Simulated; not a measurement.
# AlRu (Pm-3m): modes against uniaxial strain along [110]

Wanted: the shifts of the zone-centre modes of AlRu (Pm-3m) with strain.

Program: an electronic-structure code. Level of theory: DFT LDA, scalar-relativistic, plane waves, PAW; PAW set soft_1. Results are calculated unless marked as measured.

## Step 1: The starting structure

The structure is cubic, space group Pm-3m (No. 221). Conventional cell: a = 2.992 Å, b = 2.992 Å, c = 2.992 Å, α = 90.00°, β = 90.00°, γ = 90.00°. Al has 8 Ru at 2.59 Å nearest. Nearest to Ru lie 8 Al at 2.59 Å. Farther neighbours are not listed.

## Step 2: A rough relaxation first

The start is far from rest, so a relaxation with loose tolerances brings it close first.

Input file input.yaml:

```yaml
crystal:
  lattice:
    - [2.9916, 0.0, 0.0]
    - [0.0, 2.9916, 0.0]
    - [0.0, 0.0, 2.9916]
  atoms:
    - { symbol: Al, position: [0.0, 0.0, 0.0] }
    - { symbol: Ru, position: [0.5, 0.5, 0.5] }
kpoints:
  mp_grid: { grid: [6, 6, 6] }
hamiltonian:
  xc: lda
  pseudopotentials: { kind: paw, paw: { folder: soft_1 }, xc_functional: pbe }
scf:
  occupations: { method: gaussian, width: 0.1 }
output:
  forces: true
  stress: true
  eigenvalues: true
relax:
  adjacent_minimum: "off"
  f_tol: 0.05
  max_steps: 80
  cell: { stress_tol: 0.5 }
```

Started as:

```
$ dft run input.yaml --threads 4 --pin off --max-ram 10240MiB --backend cpu --events-out ev --progress --plain --runs-dir out
```

Numbers of over 12 decimals in the logs are rounded to 6 here.

The program printed:

```text
The last accepted step is kept in <dir> (removed where the run ends without a failure and the disk answers)
Engine: dft, aarch64-unknown-linux-gnu
Pseudopotentials: kind: paw
Pseudopotential: Al, paw, valence charge 3, recommended cutoff 420 eV (normal), soft_1/Al.paw
Pseudopotential: Ru, paw, valence charge 16, recommended cutoff 420 eV (normal), soft_1/Ru.paw
Functional definition: SPW92
[...]
--- Relaxed structure (3 steps of the walk, 3 accepted, 1 SCFs on fresh bases) ---
  F+E_penalty+E_count = -6272.50711816 eV   max|allowed force component| = 2.095e-30 eV/Å   (the final SCF, on the basis selected at the relaxed cell)
  cell:  # Å, volume = 25.7839 Å³
    - [2.954265, 0, 0]
    - [0, 2.954265, 0]
    - [0, 0, 2.954265]
  atoms:
    - { symbol: Al, position: [0, 0, 0] }
    - { symbol: Ru, position: [0.5, 0.5, 0.5] }
[key lines of the parts left out:]
SCF converged after 7 iterations
Free energy (F): -6272.507118 eV
Fermi energy:    16.318206 eV
P = ⅓ Tr σ = -0.1820 GPa (-1.820 kbar)
```

The job ended after 1.1 s (4 threads of Arm Neoverse V1, shared host; peak memory 0.27 GiB).

The steps of the relaxation:

```
step  energy less that of the first step (eV)  largest force component (eV/Å)  pressure (GPa)  volume (Å³)
   1                                   0.0000                          0.0000           -8.22        26.77
   2                                  -0.0257                          0.0000            2.54        25.49
   3                                  -0.0276                          0.0000           -0.16        25.78
  4*                                  -0.0268                          0.0000           -0.18        25.78
```

Relaxation steps marked * repeat the geometry before them on a plane-wave basis chosen anew for their cell, so energy and pressure can jump there.

The run keeps the 48 symmetry operations that it works with, so distortions that break them were not tested.

| conventional cell, symmetrised | before | after | change |
| --- | --- | --- | --- |
| a (Å) | 2.992 | 2.954 | -1.2 % |
| b (Å) | 2.992 | 2.954 | -1.2 % |
| c (Å) | 2.992 | 2.954 | -1.2 % |
| volume (Å³/atom) | 13.39 | 12.89 | -3.7 % |

The relaxed structure:

```xyz
2
Lattice="2.9543 0.0000 0.0000 0.0000 2.9543 0.0000 0.0000 0.0000 2.9543" Properties=species:S:1:pos:R:3 pbc="T T T"
Al    0.0000    0.0000    0.0000
Ru    1.4771    1.4771    1.4771
```

This step gave:

- pressure: -0.1820 GPa
- volume per atom: 12.89 Å³
- gap on the k-mesh: 0 eV

In this step the volume went from 13.39 to 12.89 Å³/atom.

## Step 3: Relaxation

The cell and atoms are relaxed, since residual forces and stress would shift the frequencies.

input.yaml, the sections that differ from step 2:

```yaml
crystal:
  lattice:
    - [2.9542653596, 0.0, 0.0]
    - [0.0, 2.9542653596, 0.0]
    - [0.0, 0.0, 2.9542653596]
  atoms:
    - { symbol: Al, position: [0.0, 0.0, 0.0] }
    - { symbol: Ru, position: [0.5, 0.5, 0.5] }
kpoints:
  mp_grid: { grid: [14, 14, 14] }
relax:
  adjacent_minimum: "off"
  f_tol: 0.005
  max_steps: 80
  cell: { stress_tol: 0.05 }
# hamiltonian, scf, output: as in step 2
```

The program printed:

```text
[...]
Crystal: 2 atoms, lattice volume = 25.784 Å³
Basis set: ecut = 420 eV, 485 PW (Γ)
Bands: 14, of which v1, the nominal top of the filled ones, is band 10 counted from 1 (9 counted from 0)
Symmetry: 48 space group operations
[...]
k-points: 120 of 2744
[...]
k-point 119: bands = [... 6 lower, 11.6392, 18.1827, 18.1827, 19.1925, 20.6782, 20.6782, 20.6782, 25.4060]
--- Relaxed structure (2 steps of the walk, 2 accepted, 1 SCFs on fresh bases) ---
[...]
cell:  # Å, volume = 25.7706 Å³
    - [2.953757, 0, 0.0]
    - [0, 2.953757, 0.0]
    - [0.0, 0.0, 2.953757]
  atoms:
    - { symbol: Al, position: [0, 0, 0] }
    - { symbol: Ru, position: [0.5, 0.5, 0.5] }
[key lines of the parts left out:]
SCF converged after 7 iterations
Free energy (F): -6272.498963 eV
Fermi energy:    16.468605 eV
P = ⅓ Tr σ = 0.0166 GPa (0.166 kbar)
```

The job ended after 2.3 s (4 threads; peak memory 0.33 GiB).

Little changed from the start: no atom moved by 0.005 Å and no cell edge by 0.1 %.

This step gave:

- pressure: 0.01658 GPa

In this step the volume went from 12.89 to 12.89 Å³/atom.

## Step 4: Tight relaxation

Phonons need small forces and stress, so the relaxation is finished with tight tolerances on 16×16×16 k points.

input.yaml, the sections that differ from step 3:

```yaml
crystal:
  lattice:
    - [2.9537570653, 0.0, 0.0]
    - [0.0, 2.9537570653, 0.0]
    - [0.0, 0.0, 2.9537570653]
  atoms:
    - { symbol: Al, position: [0.0, 0.0, 0.0] }
    - { symbol: Ru, position: [0.5, 0.5, 0.5] }
kpoints:
  mp_grid: { grid: [16, 16, 16] }
scf:
  occupations: { method: methfessel_paxton, width: 0.2 }
relax:
  adjacent_minimum: "off"
  f_tol: 0.001
  max_steps: 60
  cell: { stress_tol: 0.01 }
# hamiltonian, output: as in step 3
```

The program printed:

```text
[...]
Crystal: 2 atoms, lattice volume = 25.771 Å³
Basis set: ecut = 420 eV, 485 PW (Γ)
Bands: 14, of which v1, the nominal top of the filled ones, is band 10 counted from 1 (9 counted from 0)
Symmetry: 48 space group operations
[...]
k-points: 165 of 4096
[...]
k-point 164: bands = [... 6 lower, 11.6418, 18.1819, 18.1819, 19.1984, 20.6801, 20.6801, 20.6801, 25.4114]
--- Relaxed structure (2 steps of the walk, 2 accepted, 1 SCFs on fresh bases) ---
[...]
cell:  # Å, volume = 25.7675 Å³
    - [2.953638, 0, 0.0]
    - [0, 2.953638, 0.0]
    - [0.0, 0.0, 2.953638]
  atoms:
    - { symbol: Al, position: [0, 0.0, 0] }
    - { symbol: Ru, position: [0.5, 0.5, 0.5] }
[key lines of the parts left out:]
SCF converged after 5 iterations
Free energy (F): -6272.498310 eV
Fermi energy:    16.489459 eV
P = ⅓ Tr σ = 0.0037 GPa (0.037 kbar)
```

Wall time 2.8 s (4 threads); peak memory 0.36 GiB; 9.6 s of CPU time.

Little changed from the start: no atom moved by 0.005 Å and no cell edge by 0.1 %.

This step gave:

- pressure: 0.003690 GPa
- volume per atom: 12.88 Å³

The forces vanish by symmetry and the pressure is 0.004 GPa, within the tolerances set. The cell now holds 12.88 Å³/atom.

## Step 5: Modes at rest

Phonons follow from the second derivative of the energy, found here by linear response.

The modes at rest are the reference of the series.

input.yaml, the sections that differ from step 4:

```yaml
crystal:
  lattice:
    - [2.9536383624, 0.0, 0.0]
    - [0.0, 2.9536383624, 0.0]
    - [0.0, 0.0, 2.9536383624]
  atoms:
    - { symbol: Al, position: [0.0, 0.0, 0.0] }
    - { symbol: Ru, position: [0.5, 0.5, 0.5] }
output:
  eigenvalues: true
phonons:
  method: dfpt
# kpoints, hamiltonian, scf: as in step 4
# relax: removed
```

The program printed:

```text
[...]
Crystal: 2 atoms, lattice volume = 25.767 Å³
Basis set: ecut = 420 eV, 485 PW (Γ), exchange–correlation on 40×40×40 points (8 copies of the dense FFT grid, shifted against one another)
Bands: 14, of which v1, the nominal top of the filled ones, is band 10 counted from 1 (9 counted from 0)
Symmetry: 48 space group operations
k-points: 405 of 4096 (irreducible under 8 space group operations, time reversal used)
[...]
SCF iter   1: F=—  HF=-6273.554715 eV  |F-HF|=—  |Δ(HF+E_count)|=         —  Δρ=1.17e-1  dr2=4.14e0  ethr=3.10e-3  ⟨swp⟩=4.8  Hψ=27769  notcnv=0
[...]
SCF iter   8: F=-6272.498311 eV  HF=-6272.498311 eV  |F-HF|=1.82e-12  |Δ(HF+E_count)|=  2.27e-11  S|Δr|=    0.00e0  Δρ=9.02e-8  dr2=8.85e-13  ethr=1.00e-12  ⟨swp⟩=5.5  Hψ=22172  notcnv=0
SCF 1 converged in 8 iterations: F = -6272.498311 eV  dr2 = 8.85e-13
[...]
DFPT response loops at Γ: preconditioner auto → Kerker (q_TF=auto, 2.593 Å⁻¹) (partly filled bands, converged f_vac=0.000); β = 1.00, the filter's whole step (`scf.mixing.beta` (0.50) is not read by the response loops under this deck's `scf.mixing.preconditioner`; to damp them name `kerker` or `kerker_dos`, under which they read `scf.mixing.beta`, and type it under 1.00, their step now; both keys bind the ground state too); Broyden in place of MSR1
SCF converged after 8 iterations
[...]
Free energy (F): -6272.498311 eV
[...]
Internal energy: -6272.496979 eV  (E = F + TS)
E sigma→0 (E₀):  -6272.497978 eV
Entropy (-TS):   -0.001332 eV (-0.666 meV/atom)
Fermi energy:    16.489459 eV
[...]
--- Band table (eV; the first three rows and the last of 405) ---
  k-point 0: bands = [... 6 lower, 12.6721, 16.6737, 16.6737, 16.6737, 22.6860, 22.6860, 22.6860, 27.6867]
  k-point 1: bands = [... 6 lower, 12.7028, 16.5721, 16.5721, 16.6838, 22.3083, 22.8439, 22.8439, 27.4989]
  k-point 2: bands = [... 6 lower, 12.7799, 16.3046, 16.3046, 16.7127, 21.4511, 23.2805, 23.2805, 26.9979]
  k-point 404: bands = [... 6 lower, 11.6418, 18.1819, 18.1819, 19.1984, 20.6801, 20.6801, 20.6801, 25.4114]
--- Phonons (Γ-DFPT): 2 representative perturbations + reference, on 405 of 4096 k-points (Σ response iterations 6) ---
  k mesh reduced under 8 symmetry operations, with k and −k counted as one. Each operation leaves every solved perturbation unchanged. A smaller set is not used because it would not reduce the number of displacements times k-points to solve
  ASR residual: 7.558e-5 → 0.000e0 eV/Å²; symmetrization residual: 2.201e-6 eV/Å²
  ASR residual per site (eV/Å²): 8.68e-6 7.56e-5
  Γ frequencies (cm⁻¹): 0.00 0.00 0.00 325.35 325.35 325.35
  non-analytic LO–TO correction: not included (Born effective charges unavailable; polar crystals: no LO–TO splitting at Γ)
```

The job ended after 8.8 s (4 threads; peak memory 0.64 GiB).

Reading the cycles: dr2 is the Hartree energy of the density residual (eV), the measure of convergence; HF is the Harris–Foulkes estimate of the energy, which meets the free energy F at convergence.

This step gave:

| Item | Value |
| --- | --- |
| sum-rule residual before enforcement | 7.56e-5 eV/Å² |
| point group | m-3m |
| highest optical mode at the zone centre (no LO-TO term) | 325.4 cm⁻¹ |
| lowest optical zone-centre mode | 325.4 cm⁻¹ |

Patterns of degenerate modes are one choice out of their space. The modes at Γ (shares of kinetic energy by element, %):

```csv
mode,frequency (cm⁻¹),symmetry,Al %,Ru %
1,0.0,acoustic,21,79
2,0.0,acoustic,21,79
3,0.0,acoustic,21,79
4,325.4,T1u,79,21
5,325.4,T1u,79,21
6,325.4,T1u,79,21
```

Displacements in mode 5 (325.4 cm⁻¹), the largest set to 1:
```
Al1  0.00 -0.07  1.00
Ru2  0.00  0.02 -0.27
```

Before it was imposed, the acoustic sum rule was missed by 7.6e-5 eV/Å². Small misses are needed for a sound result but don't prove that mesh and cutoff are converged. The lowest optical mode is real, 325 cm⁻¹.

## Step 6: Relaxation of a member: uniaxial strain of +4 % along [110]

The cell takes a uniaxial strain of +4 % along [110]. The strained length and the angles are held, while the rest of the cell and the atoms relax.

input.yaml, the sections that differ from step 5:

```yaml
crystal:
  lattice:
    - [3.0072098472, 0.0645740497, 0.0]
    - [0.0645740497, 3.0072098472, 0.0]
    - [0.0, 0.0, 2.9198624018]
  atoms:
    - { symbol: Al, position: [0.0, 0.0, 0.0] }
    - { symbol: Ru, position: [0.5, 0.5, 0.5] }
  conventional_axes: [[1, 1, 0], [-1, 1, 0], [0, 0, 1]]
output:
  forces: true
  stress: true
  eigenvalues: true
relax:
  adjacent_minimum: "off"
  f_tol: 0.001
  max_steps: 60
  cell: { stress_tol: 0.01, fix: [a, angles] }
# kpoints, hamiltonian, scf: as in step 5
# phonons: removed
```

The program printed:

```text
[...]
Crystal: 2 atoms, lattice volume = 26.393 Å³
Basis set: ecut = 420 eV, 497 PW (Γ)
Bands: 14, of which v1, the nominal top of the filled ones, is band 10 counted from 1 (9 counted from 0)
Symmetry: 8 space group operations
[...]
k-points: 657 of 4096
[...]
k-point 656: bands = [... 6 lower, 11.4145, 17.6165, 17.8574, 18.6257, 19.8431, 20.4693, 20.5498, 24.4912]
--- Relaxed structure (4 steps of the walk, 4 accepted, 1 SCFs on fresh bases) ---
[...]
cell:  # Å, volume = 26.2712 Å³
    - [3.005367, 0.066417, 0.0]
    - [0.066417, 3.005367, 0.0]
    - [0.0, 0.0, 2.910025]
  atoms:
    - { symbol: Al, position: [0, 0, 0] }
    - { symbol: Ru, position: [0.500000, 0.500000, 0.5] }
[key lines of the parts left out:]
SCF converged after 5 iterations
Free energy (F): -6272.460470 eV
Fermi energy:    16.106094 eV
P = ⅓ Tr σ = -3.8624 GPa (-38.624 kbar)
```

Wall time 16 s (4 threads); peak memory 0.53 GiB; 62 s of CPU time.

Relaxation path:

| step | energy less that of the first step (eV) | largest force component (eV/Å) | pressure (GPa) | volume (Å³) |
| --- | --- | --- | --- | --- |
| 1 | 0.0000 | 0.0000 | -4.88 | 26.39 |
| 2 | -0.0006 | 0.0000 | -3.68 | 26.25 |
| 3 | -0.0006 | 0.0000 | -3.87 | 26.27 |
| 4 | -0.0006 | 0.0000 | -3.86 | 26.27 |
| 5* | -0.0005 | 0.0000 | -3.86 | 26.27 |

Relaxation steps marked * repeat the geometry before them on a plane-wave basis chosen anew for their cell, so energy and pressure can jump there.

Forces are held to the 8 operations that the run works with; a distortion that breaks them can't arise in this run.

```
conventional cell, symmetrised  before  after  change
                         a (Å)   4.162  4.156  -0.1 %
                         b (Å)   4.344  4.344  -0.0 %
                         c (Å)   2.920  2.910  -0.3 %
              volume (Å³/atom)   13.20  13.14  -0.5 %
```

Final coordinates:

```xyz
2
Lattice="3.0054 0.0664 0.0000 0.0664 3.0054 0.0000 0.0000 0.0000 2.9100" Properties=species:S:1:pos:R:3 pbc="T T T"
Al    0.0000    0.0000    0.0000
Ru    1.5359    1.5359    1.4550
```

Numbers from this step:

```yaml
pressure: -3.862 GPa
volume_per_atom: 13.14 Å³
```

The forces vanish by symmetry.

## Step 7: Zone-centre modes of the member: uniaxial strain of +4 % along [110]

The zone-centre modes follow for uniaxial strain of +4 % along [110].

input.yaml, the sections that differ from step 6:

```yaml
crystal:
  lattice:
    - [3.0053668172, 0.0664170797, 0.0]
    - [0.0664170797, 3.0053668172, 0.0]
    - [0.0, 0.0, 2.9100246247]
  atoms:
    - { symbol: Al, position: [0.0, 0.0, 0.0] }
    - { symbol: Ru, position: [0.5, 0.5, 0.5] }
output:
  eigenvalues: true
phonons:
  method: dfpt
# kpoints, hamiltonian, scf: as in step 6
# relax: removed
```

The program printed:

```text
zone centre: on kpoints.mp_grid the ground state, and the responses unless they are solved on pairs of k-points, stand on 1170 of the mesh's 4096 k-points, reduced under 4 symmetry operations, with k and −k counted as one. Each operation leaves every solved displacement unchanged or reverses it
[...]
Crystal: 2 atoms, lattice volume = 26.271 Å³
Basis set: ecut = 420 eV, 497 PW (Γ), exchange–correlation on 48×48×40 points (8 copies of the dense FFT grid, shifted against one another)
Bands: 14, of which v1, the nominal top of the filled ones, is band 10 counted from 1 (9 counted from 0)
Symmetry: 8 space group operations
k-points: 1170 of 4096 (irreducible under 4 space group operations)
[...]
SCF iter   1: F=—  HF=-6273.510464 eV  |F-HF|=—  |Δ(HF+E_count)|=         —  Δρ=1.16e-1  dr2=4.19e0  ethr=3.10e-3  ⟨swp⟩=4.7  Hψ=78939  notcnv=0
[...]
SCF iter   9: F=-6272.460471 eV  HF=-6272.460471 eV  |F-HF|=1.82e-12  |Δ(HF+E_count)|=  5.64e-11  S|Δr|=    0.00e0  Δρ=1.22e-7  dr2=3.18e-12  ethr=1.00e-12  ⟨swp⟩=5.4  Hψ=63853  notcnv=0
SCF 1 converged in 9 iterations: F = -6272.460471 eV  dr2 = 3.18e-12
[...]
SCF converged after 9 iterations
[...]
Free energy (F): -6272.460471 eV
[...]
Internal energy: -6272.459178 eV  (E = F + TS)
E sigma→0 (E₀):  -6272.460147 eV
Entropy (-TS):   -0.001293 eV (-0.646 meV/atom)
Fermi energy:    16.106093 eV
[...]
--- Band table (eV; the first three rows and the last of 1170) ---
  k-point 0: bands = [... 6 lower, 12.4038, 16.1199, 16.2542, 16.4556, 21.8578, 21.9267, 22.8787, 27.1009]
  k-point 1: bands = [... 6 lower, 12.4335, 16.1315, 16.1350, 16.3457, 22.0343, 22.0828, 22.4386, 27.0983]
  k-point 2: bands = [... 6 lower, 12.5326, 15.8260, 16.0583, 16.1647, 21.4798, 22.5102, 22.5146, 26.6218]
  k-point 1169: bands = [... 6 lower, 11.4145, 17.6165, 17.8574, 18.6257, 19.8431, 20.4693, 20.5498, 24.4912]
[...]
ASR residual: 1.484e-4 → 0.000e0 eV/Å²; symmetrization residual: 1.816e-6 eV/Å²
  ASR residual per site (eV/Å²): 2.52e-5 1.48e-4
  Γ frequencies (cm⁻¹): 0.00 0.00 0.00 282.00 309.61 345.72
[...]
```

Run time: 41 s. Hardware: 4 threads; peak memory 1.3 GiB.

This step gave:

```yaml
sum_rule_residual_before_enforcement: 1.48e-4 eV/Å²
point_group: mmm
highest_optical_mode_at_the_zone_centre_no_lo_to_term: 345.7 cm⁻¹
lowest_optical_zone_centre_mode: 282 cm⁻¹
```

Patterns of degenerate modes are one choice out of their space. The modes at Γ (shares of kinetic energy by element, %):

```csv
mode,frequency (cm⁻¹),symmetry,Al %,Ru %
1,0.0,acoustic,21,79
2,0.0,acoustic,21,79
3,0.0,acoustic,21,79
4,282.0,B2u,79,21
5,309.6,B1u,79,21
6,345.7,B3u,79,21
```

Displacements in mode 4 (282.0 cm⁻¹), the largest set to 1:
```
Al1  1.00  1.00  0.00
Ru2 -0.27 -0.27  0.00
```

Displacements in mode 6 (345.7 cm⁻¹), the largest set to 1:
```
Al1  1.00 -1.00  0.00
Ru2 -0.27  0.27  0.00
```

The lowest optical mode is real, 282 cm⁻¹, and the highest lies at 345.7 cm⁻¹.

For the highest optical mode at the zone centre (no LO-TO term), step 5 gave 325 cm⁻¹; this run, with strain 4 %, gives 346 cm⁻¹ (+6 %).

[end of part 1 of 2]

[Logs are printed without paths, hosts, clocks, repeated set-up lines and the standing remarks that a program may print on its own settings, such as how far it seeks lower states.]

[Hosts, paths, dates, database ids (printed as entryN), source tags and the programs' standing remarks are cut or masked in the printed files.]
